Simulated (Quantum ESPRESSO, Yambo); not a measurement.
# Excitons of PbI2 (P-3m1) on ever denser meshes, part 3 of 4

Aim: the absorption spectrum of PbI2 (P-3m1) with electron-hole interaction, and what each part of the kernel does.

Quantum ESPRESSO 7.5 and Yambo 5.3.0; PBE and many-body steps on it, plane waves. Known limits of the many-body steps: not at the basis limit; no spin-orbit coupling; coarse k mesh; bindings not settled in the k mesh.

So far. Step 8 (Triplet (no exchange term)): The lowest triplet lies at 2.564 eV; without spin-orbit coupling triplets are dark, so no spectrum is read. Step 9 (Empty states on the mesh, 3×3×4 mesh, 65 bands): On this mesh the gap is 2.224 eV.

## (11) k mesh (3×3×4)

This step: Bethe-Salpeter equation on PBE with a scissors shift, plane waves, norm-conserving pseudopotentials.

File bse6.in:

```
optics
bss
bse
em1s
dipoles
rim_cut
RandQpts= 1000000
RandGvec= 1 RL
Chimod= "HARTREE"
BSKmod= "SEX"
BSEmod= "resonant"
BSSmod= "d"
BSENGexx= 20 Ry
BSENGBlk= 4 Ry
% BSEQptR
 1 | 1 |
%
% BSEBands
 31 | 39 |
%
% BEnRange
 0 | 5 | eV
%
% BDmRange
 0.1 | 0.1 | eV
%
BEnSteps= 101
% BLongDir
 1 | 0 | 0 |
%
% BndsRnXs
 23 | 65 |
%
NGsBlkXs= 4 Ry
% LongDrXs
 1 | 1 | 1 |
%
% KfnQP_E
 0.828 | 1.0 | 1.0 |
%
WRbsWF
FFTGvecs= 34 Ry
```

Run with:

```bash
OMP_NUM_THREADS=1 mpirun -n 4 yambo -F bse6.in -J bse6 -C bse6 > bse6.log
```

The log of the run:

```text
 Yambo, version 5.3.0

 [02] CORE Variables Setup
 =========================

  [... cell, symmetries and grids as in the set-up ...]

  [02.05] Energies & Occupations
  ==============================

  [X] === General ===
  [X] Electronic Temperature                        :  0.000000  0.000000 [eV K]
  [X] Bosonic    Temperature                        :  0.000000  0.000000 [eV K]
  [X] Finite Temperature mode                       : no
  [X] El. density                                   :  0.57432E+24 [cm-3]
  [X] Fermi Level                                   :  6.513593 [eV]

  [X] === Gaps and Widths ===
  [X] Conduction Band Min                           :  2.224238 [eV]
  [X] Valence Band Max                              :  0.000000 [eV]
  [X] Filled Bands                                  :   36
  [X] Empty Bands                                   :   37   65
  [X] Direct Gap                                    :  2.224238 [eV]
  [X] Direct Gap localized at k                     :  3
  [X] Indirect Gap                                  :  2.224238 [eV]
  [X] Indirect Gap between kpts                     :  3  3
  [X] Last valence band width                       :  0.783916 [eV]
  [X] 1st conduction band width                     :  2.091030 [eV]

 [03] Transferred momenta grid and indexing
 ==========================================

 [BZ sampling] Q-grid is User defined and/or read from the database

 IBZ Q-points                                      :  10
 BZ  Q-points                                      :   36

 K/Q-points units:
 rlu = crystal or reduced units; cc = cartesian coordinates; iku = interal k-units

 Q [ 1]         [rlu]:  0.000000  0.000000  0.000000
 Q [ 2]         [rlu]:  0.000000  0.000000  0.250000
[...]
Global Gauge                                     : length
  X matrix size                                    :  123
  X band range                                     :   23   65
  X e/h energy range                               : -1.000000 -1.000000 [eV]
  X Time ordering                                  : T
  X Hxc Kernel                                     : HARTREE
  X Drude frequency                                :  0.000000  0.000000
  X poles                                          :  100.0000 [o/o]
  RL vectors in the sum                            :  2815
  [r,Vnl] included                                 : yes
  Field direction                                  :  0.577350E-5  0.577350E-5  0.577350E-5
  BZ energy Double Grid                            : no
  BZ energy DbGd points                            : 0
  BZ Q point size factor                           : -1.000000
  X Optical Averaged directions                    : none

 [08] Bethe Salpeter Equation driver
 ===================================

  [08.01] Bethe Salpeter Equation @q1
  ===================================

   [08.01.01] Transition pre-analysis @q1
   ======================================

   [08.01.02] Transition Groups build-up @q1
   =========================================

   [BSK] Transition groups (total):  20
   [BSK] Size (resonant):   648
   [BSK]         (total):   648
   [BSK] N. of matrices :  1

   [08.01.03] Loading Dipoles @q1
   ==============================

   [08.01.04] Independent Particles properties @q1
   ===============================================

   ==========================================================

   [BSE] Exchange components :  1279
   [BSE] Correlation components :   123   615

    [08.01.05.01] Screened interaction header I/O
    =============================================

    [08.01.05.02] Main kernel loop
    ==============================

    [08.01.05.03] Wave-Function Phases
    ==================================

    [BSE] WF phases found       :  39.25926 [o/o]

   [08.01.06] BSE solver(s) @q1
   ============================

   [08.01.07] Diago Solver @q1
   ===========================

 [11] Game Over & Game summary
```

The job ended (4 MPI ranks of Arm Neoverse V2, shared host).

Numbers from this step:

| Property | Result |
| --- | --- |
| transitions in the window | 648 |
| direct gap of the transition levels | 3.052 eV |
| lowest state | 2.687 eV |
| first strong exciton (over a fiftieth of the strongest listed) | 3.252 eV |
| binding of the lowest state below the direct gap | 0.3651 eV |
| Coulomb term of one mesh cell | 0.4201 eV |

The binding is 0.87 times the screened Coulomb term of one mesh cell (0.42 eV), so it is not shown settled.

The lowest state lies at 2.687 eV, 0.365 eV under the direct gap.

The ε₂ has structure finer than the step of the table below, so its rows give means over 0.2 eV, whole bins alone (the curve runs from 0 to 5 eV). Peaks (eV: height): BSE 3.25: 29.9, 3.85: 32.7; no electron-hole interaction 4.00: 12.9, 4.50: 19.9.

Field along x; broadening 0.1 eV; transition window only. Limits: finite bands, cutoff and mesh; no spin-orbit coupling; coarse k mesh; exciton not shown settled in the k mesh. Table of ε₂ by photon energy; means over each step:

```
photon energy (eV)     BSE  no electron-hole interaction
               0.2  0.0820                        0.0496
               0.4  0.0923                        0.0544
               0.6   0.105                        0.0599
               0.8   0.120                        0.0663
               1.0   0.139                        0.0739
               1.2   0.163                        0.0828
               1.4   0.194                        0.0936
               1.6   0.236                         0.107
               1.8   0.293                         0.123
               2.0   0.374                         0.143
               2.2   0.498                         0.169
               2.4   0.703                         0.204
               2.6    1.09                         0.251
               2.8    1.99                         0.319
               3.0    5.28                         0.423
               3.2    21.5                         0.602
               3.4    17.3                         0.971
               3.6    16.8                          2.14
               3.8    27.5                          6.38
               4.0    16.6                          11.2
               4.2    13.7                          10.3
               4.4    9.18                          16.8
               4.6    6.70                          15.8
               4.8    5.16                          16.6
```

## (12) Triplet (no exchange term)

bse7.in, as its differences from bse6.in of step 11:

```diff
@@ -12,3 +12,3 @@
 BSSmod= "d"
-BSENGexx= 20 Ry
+BSENGexx= 1 RL
 BSENGBlk= 4 Ry
```

Run with:

```bash
OMP_NUM_THREADS=1 mpirun -n 4 yambo -F bse7.in -J bse7,bse6_W -C bse7 > bse7.log
```

The log of the run:

```text
 Yambo, version 5.3.0

 [02] CORE Variables Setup
 =========================

  [... cell, symmetries and grids as in the set-up ...]

  [02.05] Energies & Occupations
  ==============================

  [X] === General ===
  [X] Electronic Temperature                        :  0.000000  0.000000 [eV K]
  [X] Bosonic    Temperature                        :  0.000000  0.000000 [eV K]
  [X] Finite Temperature mode                       : no
  [X] El. density                                   :  0.57432E+24 [cm-3]
[...]

 [11] Game Over & Game summary
[key lines of the parts left out:]
```

The lowest triplet lies at 2.603 eV; without spin-orbit coupling triplets are dark, so no spectrum is read.

## (13) Empty states on the mesh, 6×6×4 mesh, 65 bands

This step: Quantum ESPRESSO 7.5; DFT, PBE, plane waves, norm-conserving pseudopotentials.

File pw.in:

```
&control
  calculation = 'nscf'
  prefix = 'x'
  outdir = 'o'
  pseudo_dir = 'pseudo'
/
&system
  ibrav = 0
  nat = 3
  ntyp = 2
  ecutwfc = 76.0
  nbnd = 65
  force_symmorphic = .true.
/
&electrons
  conv_thr = 1e-9
  electron_maxstep = 80
  diago_full_acc = .true.
  diago_thr_init = 5e-6
/
ATOMIC_SPECIES
  Pb 207.2 Pb.upf
  I 126.9 I.upf
CELL_PARAMETERS angstrom
  4.5550000000 0.0000000000 0.0000000000
  -2.2775000000 3.9447457142 0.0000000000
  0.0000000000 0.0000000000 6.9770000000
ATOMIC_POSITIONS crystal
  Pb 0.0000000000 0.0000000000 0.0000000000
  I 0.3333333333 0.6666666667 0.2650000000
  I 0.6666666667 0.3333333333 0.7350000000
K_POINTS automatic
  6 6 4 0 0 0
```

Run with:

```bash
OMP_NUM_THREADS=1 mpirun -n 4 pw.x -nk 4 -in pw.in > pw.out
```

The log of the run:

```text
[banner, memory and clock lines left out]
Program PWSCF v.7.5 starts

     Atomic positions and unit cell read from directory:
     o/x.save/

     Message from routine setup:
     using ibrav=0 with symmetry is DISCOURAGED, use correct ibrav instead

     G-vector sticks info

     bravais-lattice index     =            0
     lattice parameter (alat)  =       8.6077  a.u.
     unit-cell volume          =     846.0046 (a.u.)^3
     number of atoms/cell      =            3
     number of atomic types    =            2
     number of electrons       =        72.00
[...]
-168.0785-168.0785-132.5120-114.9380-114.9379-114.9362-114.9362-114.9362
[...]
27.1993

          k = 0.0000 0.0000-0.3264 (  9468 PWs)   bands (ev):

  -168.0786-168.0785-132.5121-114.9381-114.9380-114.9363-114.9363-114.9362
[...]
17.2421  17.6161  17.6161  18.2668  19.5462  19.5462  19.8521  22.2929
    22.3784  26.2410  26.4463  26.4463  26.8982  26.8983  27.1775  27.2980
    27.2980

          k = 0.0000 0.1925 0.0000 (  9437 PWs)   bands (ev):

     [... further k-points ...]

     highest occupied, lowest unoccupied level (ev):     6.5136    8.7378

     XML data file, pseudopotentials, collected wavefunctions
```

Wall time 23 s (4 MPI ranks); peak memory 0.51 GiB; 93 s of CPU time.

This step gave:

```
gap                                                           : 2.224 eV
k of the valence top                                          : 0, 0, -0.5
k of the conduction bottom                                    : 0, 0, -0.5
least direct gap                                              : 2.224 eV
k points computed                                             : 24
lowest point of the top converged band, above the valence top : 18.56 eV
```

On this mesh the gap is 2.224 eV.

## (14) Conversion and set-up

This step: Yambo 5.3.0; conversion and set-up on PBE, plane waves, norm-conserving pseudopotentials.

Run with:

```bash
(cd o/x.save; p2y > p2y.log; mv SAVE ../..); yambo > setup.log
```

The log of the run:

```text
 Yambo, version 5.3.0

 [02] CORE Variables Setup
 =========================

  [02.01] Unit cells
  ==================

  Cell kind             :  HCP
  Atoms in the cell     :  Pb  I
  number of Pb atoms    :  1
  number of I  atoms    :  2

  List of atomic masses
  Mass of Pb    :  207.2000
  Mass of I     :  126.9000

  List of atomic coordinates    : [cc]
  Pb1       :  0.000000  0.000000  0.000000  order 1
  I1       : -0.43039E-09   4.9697       3.4939      order 2
  I2       :  4.303851  2.484830  9.690695  order 3

[...]
Q [ 1]         [rlu]:  0.000000  0.000000  0.000000
 Q [ 2]         [rlu]:  0.000000  0.000000  0.250000
 Q [ 3]         [rlu]:  0.000000  0.000000 -0.500000
[...]
Q [ 8]         [rlu]:  0.30842E-17  0.33333      0.25000
 Q [ 9]         [rlu]:  0.30842E-17  0.33333     -0.50000
 Q [10]         [rlu]: -0.46263E-17 -0.50000       0.0000
     [... 12 further rows ...]
 Q [23]         [rlu]:  0.30842E-17  0.33333     -0.25000
 Q [24]         [rlu]: -0.166667  0.500000 -0.250000

  [03.01] X indexes
  =================

   [03.01.01] Sigma indexes
   ========================

 [06] Game Over & Game summary
```

## (15) k mesh (6×6×4)

This step: Bethe-Salpeter equation on PBE with a scissors shift, plane waves, norm-conserving pseudopotentials.

bse9.in, as its differences from bse7.in of step 12:

```diff
@@ -12,3 +12,3 @@
 BSSmod= "d"
-BSENGexx= 1 RL
+BSENGexx= 20 Ry
 BSENGBlk= 4 Ry
```

Run with:

```bash
OMP_NUM_THREADS=1 mpirun -n 4 yambo -F bse9.in -J bse9 -C bse9 > bse9.log
```

The log of the run:

```text
 Yambo, version 5.3.0

 [02] CORE Variables Setup
 =========================

  [... cell, symmetries and grids as in the set-up ...]

  [02.05] Energies & Occupations
  ==============================

  [X] === General ===
  [X] Electronic Temperature                        :  0.000000  0.000000 [eV K]
  [X] Bosonic    Temperature                        :  0.000000  0.000000 [eV K]
  [X] Finite Temperature mode                       : no
  [X] El. density                                   :  0.57432E+24 [cm-3]
[...]
[08.01.04] Independent Particles properties @q1
   ===============================================

   ==========================================================

   [BSE] Exchange components :  1279
   [BSE] Correlation components :   123   615

    [08.01.05.01] Screened interaction header I/O
    =============================================

    [08.01.05.02] Main kernel loop
    ==============================

    [08.01.05.03] Wave-Function Phases
    ==================================

    [BSE] WF phases found       :  58.48765 [o/o]

   [08.01.06] BSE solver(s) @q1
   ============================

   [08.01.07] Diago Solver @q1
   ===========================

 [11] Game Over & Game summary
```

Hardware: 4 MPI ranks.

This step gave:

| Item | Value |
| --- | --- |
| transitions in the window | 2592 |
| direct gap of the transition levels | 3.052 eV |
| lowest state | 2.811 eV |
| first strong exciton (over a fiftieth of the strongest listed) | 3.337 eV |
| binding of the lowest state below the direct gap | 0.2416 eV |
| Coulomb term of one mesh cell | 0.2731 eV |

The binding is 0.88 times the screened Coulomb term of one mesh cell (0.27 eV), so it is not shown settled.

The lowest state lies at 2.811 eV, 0.242 eV under the direct gap.

## (16) Triplet (no exchange term)

bse10.in, as its differences from bse9.in of step 15:

```diff
@@ -12,3 +12,3 @@
 BSSmod= "d"
-BSENGexx= 20 Ry
+BSENGexx= 1 RL
 BSENGBlk= 4 Ry
```

Run with:

```bash
OMP_NUM_THREADS=1 mpirun -n 4 yambo -F bse10.in -J bse10,bse9_W -C bse10 > bse10.log
```

The log of the run:

```text
 Yambo, version 5.3.0

 [02] CORE Variables Setup
 =========================

  [... cell, symmetries and grids as in the set-up ...]

  [02.05] Energies & Occupations
  ==============================

  [X] === General ===
  [X] Electronic Temperature                        :  0.000000  0.000000 [eV K]
  [X] Bosonic    Temperature                        :  0.000000  0.000000 [eV K]
  [X] Finite Temperature mode                       : no
  [X] El. density                                   :  0.57432E+24 [cm-3]
[...]
20.01264

 [06] Dipoles
 ============

  [06.01] Setup: observables and procedures
  =========================================

  [WARNING] [r,Vnl^pseudo] included in position and velocity dipoles.

  [WARNING] In case H contains other non local terms, these are neglected

 [07] Static Dielectric Matrix
 =============================

    [08.01.05.02] Main kernel loop
    ==============================

    [08.01.05.03] Wave-Function Phases
    ==================================

    [BSE] WF phases found       :  58.48765 [o/o]

   [08.01.06] BSE solver(s) @q1
   ============================

   [08.01.07] Diago Solver @q1
   ===========================

 [11] Game Over & Game summary
```

The lowest triplet lies at 2.783 eV; without spin-orbit coupling triplets are dark, so no spectrum is read.

## (17) Empty states on the mesh, 9×9×6 mesh, 65 bands

This step: Quantum ESPRESSO 7.5; DFT, PBE, plane waves, norm-conserving pseudopotentials.

Edit pw.in of step 13 so:

```diff
@@ -32,2 +32,2 @@
 K_POINTS automatic
-  6 6 4 0 0 0
+  9 9 6 0 0 0
```

Run with:

```bash
OMP_NUM_THREADS=1 mpirun -n 4 pw.x -nk 4 -in pw.in > pw.out
```

The log of the run:

```text
[banner, memory and clock lines left out]
Program PWSCF v.7.5 starts

     Atomic positions and unit cell read from directory:
     o/x.save/

     Message from routine setup:
     using ibrav=0 with symmetry is DISCOURAGED, use correct ibrav instead

     G-vector sticks info

     bravais-lattice index     =            0
     lattice parameter (alat)  =       8.6077  a.u.
     unit-cell volume          =     846.0046 (a.u.)^3
     number of atoms/cell      =            3
     number of atomic types    =            2
     number of electrons       =        72.00
[...]
-168.0785-168.0785-132.5121-114.9380-114.9380-114.9362-114.9362-114.9362
[...]
27.1111

          k = 0.0000 0.0000 0.2176 (  9444 PWs)   bands (ev):

  -168.0786-168.0785-132.5121-114.9381-114.9380-114.9363-114.9363-114.9362
[...]
16.7670  18.3564  18.5600  18.5600  20.1332  20.2089  20.2089  21.0008
    24.3286  25.1650  25.1650  25.6742  26.2118  26.2842  26.2842  27.3502
    27.3504

          k = 0.0000 0.0000-0.3264 (  9468 PWs)   bands (ev):

     [... further k-points ...]

     highest occupied, lowest unoccupied level (ev):     6.5136    8.7378

     XML data file, pseudopotentials, collected wavefunctions
```

The job ended after 59 s (4 MPI ranks; peak memory 0.51 GiB; 3.9 min of CPU time).

This step gave:

- gap: 2.224 eV
- k of the valence top: 0, 0, -0.5
- k of the conduction bottom: 0, 0, -0.5
- least direct gap: 2.224 eV
- k points computed: 62
- lowest point of the top converged band, above the valence top: 18.50 eV

On this mesh the gap is 2.224 eV.

## (18) Conversion and set-up

This step: Yambo 5.3.0; conversion and set-up on PBE, plane waves, norm-conserving pseudopotentials.

Run with:

```bash
(cd o/x.save; p2y > p2y.log; mv SAVE ../..); yambo > setup.log
```

The log of the run:

```text
 Yambo, version 5.3.0

 [02] CORE Variables Setup
 =========================

  [02.01] Unit cells
  ==================

  Cell kind             :  HCP
  Atoms in the cell     :  Pb  I
  number of Pb atoms    :  1
  number of I  atoms    :  2

  List of atomic masses
  Mass of Pb    :  207.2000
  Mass of I     :  126.9000

  List of atomic coordinates    : [cc]
  Pb1       :  0.000000  0.000000  0.000000  order 1
  I1       : -0.43039E-09   4.9697       3.4939      order 2
  I2       :  4.303851  2.484830  9.690695  order 3

[...]
Q [ 1]         [rlu]:  0.000000  0.000000  0.000000
 Q [ 2]         [rlu]:  0.000000  0.000000  0.166667
 Q [ 3]         [rlu]:  0.000000  0.000000  0.333333
[...]
Q [ 8]         [rlu]:  0.10281E-17  0.11111     -0.50000
 Q [ 9]         [rlu]:  0.20561E-17  0.22222       0.0000
 Q [10]         [rlu]:  0.20561E-17  0.22222      0.16667
     [... 38 further rows ...]
 Q [49]         [rlu]:  0.10281E-17  0.11111     -0.16667
 Q [50]         [rlu]:  0.10281E-17  0.11111     -0.33333

 Remaining 12 points informations can be written running with -fatlog

  [03.01] X indexes
  =================

   [03.01.01] Sigma indexes
   ========================

 [06] Game Over & Game summary
```

(Continued in part 4 of 4.)

[Paths, hosts, dates, memory and timing lines, banners, echoed tables and standing remarks are left out of the program output.]

[Logs are printed without paths, hosts, clocks, repeated set-up lines and the standing remarks that a program may print on its own settings, such as how far it seeks lower states.]

[Runs of the session that timed out or met a known fault of the program may be left out.]

[Hosts, paths, dates, database ids (printed as entryN), source tags and the programs' standing remarks are cut or masked in the printed files.]
